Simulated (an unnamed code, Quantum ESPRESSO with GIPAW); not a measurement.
# KBF4: reducing one 39K shielding tensor by hand

A GIPAW calculation (PBEsol, plane-wave PAW, Quantum ESPRESSO with GIPAW in a patched development version; no macroscopic shape term) gives this shielding tensor, in ppm and Cartesian axes, for one K site of KBF4 (atom 1; KF8; site symmetry 1):

```
   1220.12        0.52        1.26
      0.96     1240.74        4.89
      0.59        5.45     1213.94
```

The cell is the P1 form of a database entry, atoms relaxed, static and at 0 K.

**Task.** Find the isotropic shielding, the principal values, span and skew, and the reduced anisotropy and asymmetry.

1. The isotropic value is a third of the trace: (1220.12 + 1240.74 + 1213.94) / 3 = 1224.9 ppm.

2. Line positions depend to first order on the symmetric part alone, (σ + σᵀ)/2. The antisymmetric part, at most 0.3 ppm here, drops out. Less the isotropic value, the symmetric part is

```
     -4.81        0.74        0.92
      0.74       15.81        5.17
      0.92        5.17      -10.99
```

3. For this traceless matrix D, let p = tr(D²)/6 = 75.02 and q = det(D)/2 = 482.3. With φ = arccos(q / p^(3/2)) / 3 = 14.03°, the eigenvalues are 2√p cos(φ + 120°·m): 16.8, -4.8 and -12.0. So σ11 = 1212.9, σ22 = 1220.2 and σ33 = 1241.7 ppm.

4. Span Ω = σ33 − σ11 = 28.8 ppm. Skew κ = 3(σ_iso − σ22)/Ω = 0.50.

5. In the Haeberlen order, zz is the value farthest from σ_iso (1241.7), yy the nearest (1220.2). The reduced anisotropy is σ_zz − σ_iso = 16.8 ppm and η = (σ_yy − σ_xx)/(σ_zz − σ_iso) = 0.43.

6. From the shielding alone, a static powder pattern of a rigid site is 28.8 ppm wide, with its peak 21.6 ppm from the most shielded edge; the quadrupolar coupling of this nucleus reshapes it and can swamp it.

Wall times in the study that this comes from, which may hold more runs than are used here (PBEsol, KBF4, 6 atoms, k-mesh 4×4×4, cutoff 55 Ry), all on 4 MPI ranks of AMD EPYC 7R43 (Zen 3), shared host:

| program | run | wall time |
| --- | --- | --- |
| Quantum ESPRESSO | SCF | 25 s |
| Quantum ESPRESSO's gipaw.x | NMR shieldings | 5.4 min |

Each time is that of one step. Some steps read the files of earlier runs, which need not all be listed here.

[Banner, clock, file and message-heading lines were taken out of the pw.x and gipaw.x logs.]

[Logs are printed without paths, hosts, clocks, repeated set-up lines and the standing remarks that a program may print on its own settings, such as how far it seeks lower states.]

[Hosts, paths, dates, database ids (printed as entryN), source tags and the programs' standing remarks are cut or masked in the printed files.]

[This study's Quantum ESPRESSO runs used a patched development version (8.0dev).]
